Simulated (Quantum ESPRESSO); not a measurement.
# MgTe: band edges, effective masses and transport, part 4 of 5

How do electrons and holes move in MgTe? Find the band edges, their curvature and the transport coefficients against doping.

Quantum ESPRESSO 7.5; DFT PBEsol, scalar-relativistic, plane waves, PseudoDojo norm-conserving pseudopotentials.

So far. Step 2 (A first look on a coarse mesh): The cell starts compressed (1.1 GPa), and the mesh shows a gap of 2.42 eV. Step 3 (Ground state): At this level the gap is 2.42 eV on the k-mesh of the self-consistent run, which can miss the band edges.

## Step 6: Locating the extrema

bands.in reads:

```
&CONTROL
  verbosity = 'high'
  calculation = 'bands'
  prefix      = 'x'
  outdir      = './tmp'
  pseudo_dir  = './pseudo'
/
&SYSTEM
  nbnd = 36
  ibrav       = 0
  nat         = 4
  ntyp        = 2
  ecutwfc     = 84.0
  occupations = 'fixed'
/
&ELECTRONS
  diago_full_acc = .true.
  diago_thr_init = 1.0d-9
  conv_thr         = 1.0d-12
  mixing_beta      = 0.7
  electron_maxstep = 100
/
ATOMIC_SPECIES
 Mg     24.3050  Mg.upf
 Te    127.6000  Te.upf
CELL_PARAMETERS angstrom
     4.520000000    0.000000000    0.000000000
    -2.260000000    3.914435000    0.000000000
     0.000000000    0.000000000    7.330000000
ATOMIC_POSITIONS crystal
 Mg     0.333333000   0.666667000   0.000000000
 Mg     0.666667000   0.333333000   0.500000000
 Te     0.333333000   0.666667000   0.385000000
 Te     0.666667000   0.333333000   0.885000000
K_POINTS crystal
 19
   0.000000000 -0.500000000  0.352242659 1
   0.010691671 -0.505345836  0.352242659 1
   0.000000000 -0.490740741  0.352242659 1
   0.000000000 -0.500000000  0.369581144 1
   0.007560153 -0.497232792  0.352242659 1
   0.007560153 -0.510327362  0.352242659 1
   0.007560153 -0.503780077  0.364502819 1
   0.007560153 -0.503780077  0.339982499 1
   0.000000000 -0.493452715  0.364502819 1
   0.000000000 -0.493452715  0.339982499 1
  -0.010691671 -0.494654164  0.352242659 1
   0.000000000 -0.509259259  0.352242659 1
   0.000000000 -0.500000000  0.334904175 1
  -0.007560153 -0.502767208  0.352242659 1
  -0.007560153 -0.489672638  0.352242659 1
  -0.007560153 -0.496219923  0.339982499 1
  -0.007560153 -0.496219923  0.364502819 1
   0.000000000 -0.506547285  0.339982499 1
   0.000000000 -0.506547285  0.364502819 1
```

Run with:

```sh
$ OMP_NUM_THREADS=1 mpirun -n 4 pw.x -nk 4 -in bands.in > bands.out
```

What it wrote:

```text
[banner, memory and clock lines left out]
Program PWSCF v.7.5

     Atomic positions and unit cell read from directory:
     ./tmp/x.save/

     Message from routine setup:
     using ibrav=0 with symmetry is DISCOURAGED, use correct ibrav instead

     G-vector sticks info

     bravais-lattice index     =            0
     lattice parameter (alat)  =       8.5416  a.u.
     unit-cell volume          =     875.2016 (a.u.)^3
     number of atoms/cell      =            4
     number of atomic types    =            2
     number of electrons       =        52.00
[...]
12.8514  13.4421  14.4898  14.8964

          k = 0.0000-0.5667 0.2172 ( 11379 PWs)   bands (ev):

[...]
12.8641  13.4303  14.4847  14.9007

          k = 0.0000-0.5774 0.2279 ( 11386 PWs)   bands (ev):

[...]
12.7523  13.3852  14.5296  14.8573

     [... levels at further points cut ...]
          k = 0.0000-0.5849 0.2248 ( 11380 PWs)   bands (ev):

[...]
-30.3894 -30.3891  -4.9483  -4.8530   1.3708   1.5637   3.5016   3.6207
     3.9532   4.0448   7.7415   8.0708   9.1265   9.2647  11.2276  11.8870
    12.7849  13.3993  14.5138  14.8677

     XML data file, pseudopotentials, collected wavefunctions
```

Elapsed: 16 s, on 4 MPI ranks of Arm Neoverse V2, shared host; peak memory 0.1 GiB; 64 s of CPU time.

## Step 7: Effective masses

The curvature is taken from levels at small steps around each extremum, in 13 directions and at two step lengths.

bands.in reads:

```
&CONTROL
  verbosity = 'high'
  calculation = 'bands'
  prefix      = 'x'
  outdir      = './tmp'
  pseudo_dir  = './pseudo'
/
&SYSTEM
  nbnd = 36
  ibrav       = 0
  nat         = 4
  ntyp        = 2
  ecutwfc     = 84.0
  occupations = 'fixed'
/
&ELECTRONS
  diago_full_acc = .true.
  diago_thr_init = 1.0d-9
  conv_thr         = 1.0d-12
  mixing_beta      = 0.7
  electron_maxstep = 100
/
ATOMIC_SPECIES
 Mg     24.3050  Mg.upf
 Te    127.6000  Te.upf
CELL_PARAMETERS angstrom
     4.520000000    0.000000000    0.000000000
    -2.260000000    3.914435000    0.000000000
     0.000000000    0.000000000    7.330000000
ATOMIC_POSITIONS crystal
 Mg     0.333333000   0.666667000   0.000000000
 Mg     0.666667000   0.333333000   0.500000000
 Te     0.333333000   0.666667000   0.385000000
 Te     0.666667000   0.333333000   0.885000000
K_POINTS crystal
 212
   0.000000000  0.000000000  0.000000000 1
   0.005755043 -0.002877521  0.000000000 1
   0.000000000  0.004984013  0.000000000 1
   0.000000000  0.000000000  0.009332846 1
   0.004069430  0.001489515  0.000000000 1
   0.004069430 -0.005558945  0.000000000 1
   0.004069430 -0.002034715  0.006599319 1
   0.004069430 -0.002034715 -0.006599319 1
      [... 204 more points cut here ...]
```

What it wrote:

```text
[banner, memory and clock lines left out]
Program PWSCF v.7.5

     Atomic positions and unit cell read from directory:
     ./tmp/x.save/

     Message from routine setup:
     using ibrav=0 with symmetry is DISCOURAGED, use correct ibrav instead

     G-vector sticks info

     bravais-lattice index     =            0
     lattice parameter (alat)  =       8.5416  a.u.
     unit-cell volume          =     875.2016 (a.u.)^3
     number of atoms/cell      =            4
     number of atomic types    =            2
     number of electrons       =        52.00
     number of Kohn-Sham states=           36
     kinetic-energy cutoff     =      84.0000  Ry
     charge density cutoff     =     336.0000  Ry
     Exchange-correlation= PBESOL
                           (   1   4  10   8   0   0   0)

     celldm(1)=   8.541562  celldm(2)=   0.000000  celldm(3)=   0.000000
     celldm(4)=   0.000000  celldm(5)=   0.000000  celldm(6)=   0.000000

     crystal axes: (cart. coord. in units of alat)
               a(1) = (   1.000000   0.000000   0.000000 )
               a(2) = (  -0.500000   0.866025   0.000000 )
               a(3) = (   0.000000   0.000000   1.621681 )

     reciprocal axes: (cart. coord. in units 2 pi/alat)
               b(1) = (  1.000000  0.577350 -0.000000 )
               b(2) = (  0.000000  1.154700  0.000000 )
               b(3) = (  0.000000 -0.000000  0.616644 )

     PseudoPot. # 1 for Mg read from file:
     ./pseudo/Mg.upf
     Pseudo is Norm-conserving, Zval = 10.0
     Using radial grid of 1510 points,  4 beta functions with:
                l(1) =   0
                l(2) =   0
                l(3) =   1
                l(4) =   1

     PseudoPot. # 2 for Te read from file:
     ./pseudo/Te.upf
     Pseudo is Norm-conserving + core correction, Zval = 16.0
     Using radial grid of 1294 points,  6 beta functions with:
                l(1) =   0
                l(2) =   0
                l(3) =   1
                l(4) =   1
                l(5) =   2
                l(6) =   2

     atomic species   valence    mass     pseudopotential
     Mg               10.00    24.30500     Mg( 1.00)
     Te               16.00   127.60000     Te( 1.00)

     12 Sym. Ops. (no inversion) found ( 6 have fractional translation)

   Cartesian axes

     site n.     atom                  positions (alat units)
         1        Mg     tau(   1) = (  -0.0000005   0.5773506   0.0000000  )
         2        Mg     tau(   2) = (   0.5000005   0.2886749   0.8108407  )
         3        Te     tau(   3) = (  -0.0000005   0.5773506   0.6243473  )
         4        Te     tau(   4) = (   0.5000005   0.2886749   1.4351881  )

   Crystallographic axes

     site n.     atom                  positions (cryst. coord.)
         1        Mg     tau(   1) = (  0.3333330  0.6666670  0.0000000  )
         2        Mg     tau(   2) = (  0.6666670  0.3333330  0.5000000  )
         3        Te     tau(   3) = (  0.3333330  0.6666670  0.3850000  )
         4        Te     tau(   4) = (  0.6666670  0.3333330  0.8850000  )

     number of k points=   212
                       cart. coord. in units 2pi/alat
        k(    1) = (   0.0000000   0.0000000   0.0000000), wk =   0.0094340
        k(    2) = (   0.0057550   0.0000000   0.0000000), wk =   0.0094340
        k(    3) = (   0.0000000   0.0057550   0.0000000), wk =   0.0094340
        k(    4) = (   0.0000000   0.0000000   0.0057550), wk =   0.0094340
        k(    5) = (   0.0040694   0.0040694   0.0000000), wk =   0.0094340
        k(    6) = (   0.0040694  -0.0040694   0.0000000), wk =   0.0094340
        [...]

                       cryst. coord.
        k(    1) = (   0.0000000   0.0000000   0.0000000), wk =   0.0094340
        k(    2) = (   0.0057550  -0.0028775   0.0000000), wk =   0.0094340
        k(    3) = (   0.0000000   0.0049840   0.0000000), wk =   0.0094340
        k(    4) = (   0.0000000   0.0000000   0.0093328), wk =   0.0094340
        k(    5) = (   0.0040694   0.0014895   0.0000000), wk =   0.0094340
        k(    6) = (   0.0040694  -0.0055589   0.0000000), wk =   0.0094340
        [...]

     Dense  grid:    90963 G-vectors     FFT dimensions: (  50,  50,  90)

     Dynamical RAM for                 wfc:       6.25 MB

     Dynamical RAM for     wfc (w. buffer):       6.25 MB

     Dynamical RAM for           str. fact:       2.78 MB

     Dynamical RAM for           local pot:       0.00 MB

     Dynamical RAM for          nlocal pot:       9.03 MB

     Dynamical RAM for                qrad:       2.94 MB

     Dynamical RAM for          rho,v,vnew:       9.31 MB

     Dynamical RAM for           G-vectors:       5.90 MB

     Dynamical RAM for          h,s,v(r/c):       0.24 MB

     Dynamical RAM for          <psi|beta>:       0.03 MB

     Dynamical RAM for                 psi:      12.50 MB

     Dynamical RAM for                hpsi:      12.50 MB

     Dynamical RAM for      wfcinit/wfcrot:      12.53 MB

     The potential is recalculated from file :
     ./tmp/x.save/charge-density

     Starting wfcs are   28 randomized atomic wfcs +    8 random wfcs

     Band Structure Calculation
     Davidson diagonalization with overlap

     Computing kpt #:     1  of    53 on this pool

     Computing kpt #:     2  of    53 on this pool

     Computing kpt #:     3  of    53 on this pool

     Computing kpt #:     4  of    53 on this pool

     Computing kpt #:     5  of    53 on this pool

     Computing kpt #:     6  of    53 on this pool

     Computing kpt #:     7  of    53 on this pool

     Computing kpt #:     8  of    53 on this pool

     Computing kpt #:     9  of    53 on this pool

     Computing kpt #:    10  of    53 on this pool

     Computing kpt #:    11  of    53 on this pool

     Computing kpt #:    12  of    53 on this pool

     Computing kpt #:    13  of    53 on this pool

     Computing kpt #:    14  of    53 on this pool

     Computing kpt #:    15  of    53 on this pool

     Computing kpt #:    16  of    53 on this pool

[...]
Computing kpt #:    46  of    53 on this pool

     Computing kpt #:    47  of    53 on this pool

     Computing kpt #:    48  of    53 on this pool

     Computing kpt #:    49  of    53 on this pool

     Computing kpt #:    50  of    53 on this pool

     Computing kpt #:    51  of    53 on this pool

     Computing kpt #:    52  of    53 on this pool

     Computing kpt #:    53  of    53 on this pool

     ethr =  1.00E-09,  avg # of iterations = 36.9

     End of band structure calculation

          k = 0.0000 0.0000 0.0000 ( 11429 PWs)   bands (ev):

   -70.0014 -70.0013 -36.9639 -36.9637 -36.9574 -36.9574 -36.9573 -36.9573
   -30.4038 -30.4038 -30.4038 -30.4038 -30.3947 -30.3945 -30.3896 -30.3896
   -30.3890 -30.3890  -5.6550  -5.0000   1.4083   4.1915   4.1916   4.6965
     4.6966   4.8481   7.2715   7.6867  10.0226  10.0226  10.4464  11.0038
    11.0039  12.0594  12.0595  12.8543

          k = 0.0058 0.0000 0.0000 ( 11429 PWs)   bands (ev):

   -70.0014 -70.0013 -36.9639 -36.9637 -36.9574 -36.9574 -36.9573 -36.9573
   -30.4038 -30.4038 -30.4038 -30.4038 -30.3947 -30.3945 -30.3896 -30.3896
   -30.3890 -30.3890  -5.6548  -4.9999   1.4085   4.1905   4.1913   4.6952
     4.6964   4.8479   7.2729   7.6879  10.0218  10.0231  10.4468  11.0032
    11.0045  12.0568  12.0587  12.8571

          k = 0.0000 0.0058 0.0000 ( 11429 PWs)   bands (ev):

   -70.0014 -70.0013 -36.9639 -36.9637 -36.9574 -36.9574 -36.9573 -36.9573
   -30.4038 -30.4038 -30.4038 -30.4038 -30.3947 -30.3945 -30.3896 -30.3896
   -30.3890 -30.3890  -5.6548  -4.9999   1.4085   4.1904   4.1913   4.6952
     4.6965   4.8479   7.2729   7.6879  10.0218  10.0230  10.4468  11.0033
    11.0045  12.0567  12.0588  12.8571

          k = 0.0000 0.0000 0.0058 ( 11429 PWs)   bands (ev):

   -70.0014 -70.0013 -36.9639 -36.9637 -36.9574 -36.9574 -36.9573 -36.9573
   -30.4038 -30.4038 -30.4038 -30.4038 -30.3947 -30.3945 -30.3896 -30.3896
   -30.3890 -30.3890  -5.6548  -5.0002   1.4088   4.1916   4.1917   4.6964
     4.6964   4.8464   7.2731   7.6869  10.0226  10.0226  10.4458  11.0033
    11.0034  12.0601  12.0602  12.8543

     [... levels at further points cut ...]
          k = 0.0125-0.0125-0.0125 ( 11425 PWs)   bands (ev):

   -70.0014 -70.0013 -36.9639 -36.9637 -36.9574 -36.9574 -36.9573 -36.9573
   -30.4038 -30.4038 -30.4038 -30.4038 -30.3947 -30.3945 -30.3896 -30.3896
   -30.3890 -30.3890  -5.6533  -5.0002   1.4123   4.1815   4.1894   4.6832
     4.6951   4.8396   7.2919   7.6991  10.0150  10.0270  10.4469  10.9958
    11.0074  12.0388  12.0567  12.8809

     XML data file, pseudopotentials, collected wavefunctions
```

Elapsed: 3 min, on 4 MPI ranks; peak memory 0.11 GiB; 12 min of CPU time.

Numbers from this step:

* gap: 2.424 eV
* least direct gap at the extrema: 2.424 eV

Principal masses from central differences at 0.008 and 0.03 1/Å; none where several bands meet, where no mass tensor could be fitted or where the gap at the point is too small for a parabola; 0.04 and 0.08 1/Å away from Γ, extrapolated to zero step, since the plane-wave count jumps with k. Band extrema:

```csv
band,point,k1,k2,k3,valleys in the zone,degeneracy,E - E_VBM (eV),direct gap there (eV),m1 (m_e),m2 (m_e),m3 (m_e),DOS mass of one valley (m_e),conductivity mass (m_e),non-parabolicity (1/eV)
conduction,Γ,0,0,0,1,1,2.424,2.424,0.153,0.175,0.175,0.168,0.167,-
conduction,"(0,-0.5,0.35)",0,-0.5,0.3524,6,1,2.892,3.692,0.258,0.288,1.2,0.447,0.367,-
conduction,M,0,-0.5,0,3,1,2.949,3.561,0.165,0.986,0.992,0.544,0.371,-
valence,Γ,0,0,0,1,1,0,2.424,0.146,2.14,2.14,0.875,0.385,-
```

Cartesian directions of the cell. Directional masses, by row:

```csv
band,point,branch from the edge,offset from the edge (eV),m along 100 (m_e),m along 010 (m_e),m along 001 (m_e),m along 110 (m_e),m along 101 (m_e),m along 011 (m_e),m along 111 (m_e)
conduction,Γ,1,0,0.175,0.175,0.153,0.175,0.163,0.163,0.167
conduction,"(0,-0.5,0.35)",1,0,0.288,1.2,0.258,0.465,0.272,0.425,0.367
conduction,M,1,0,0.165,0.986,0.992,0.283,0.283,0.989,0.371
valence,Γ,1,0,2.13,2.13,0.146,2.13,0.273,0.273,0.386
```

The refined gap is 2.424 eV, within a few meV of the value on the ground-state mesh. Spin–orbit coupling is left out, and with these heavy atoms it can move the edges and change the masses.

(Continued in part 5 of 5.)

[Launcher and loader lines and one remark on files are left out of these logs.]

[Logs are printed without paths, hosts, clocks, repeated set-up lines and the standing remarks that a program may print on its own settings, such as how far it seeks lower states.]

[Hosts, paths, dates, database ids (printed as entryN), source tags and the programs' standing remarks are cut or masked in the printed files.]
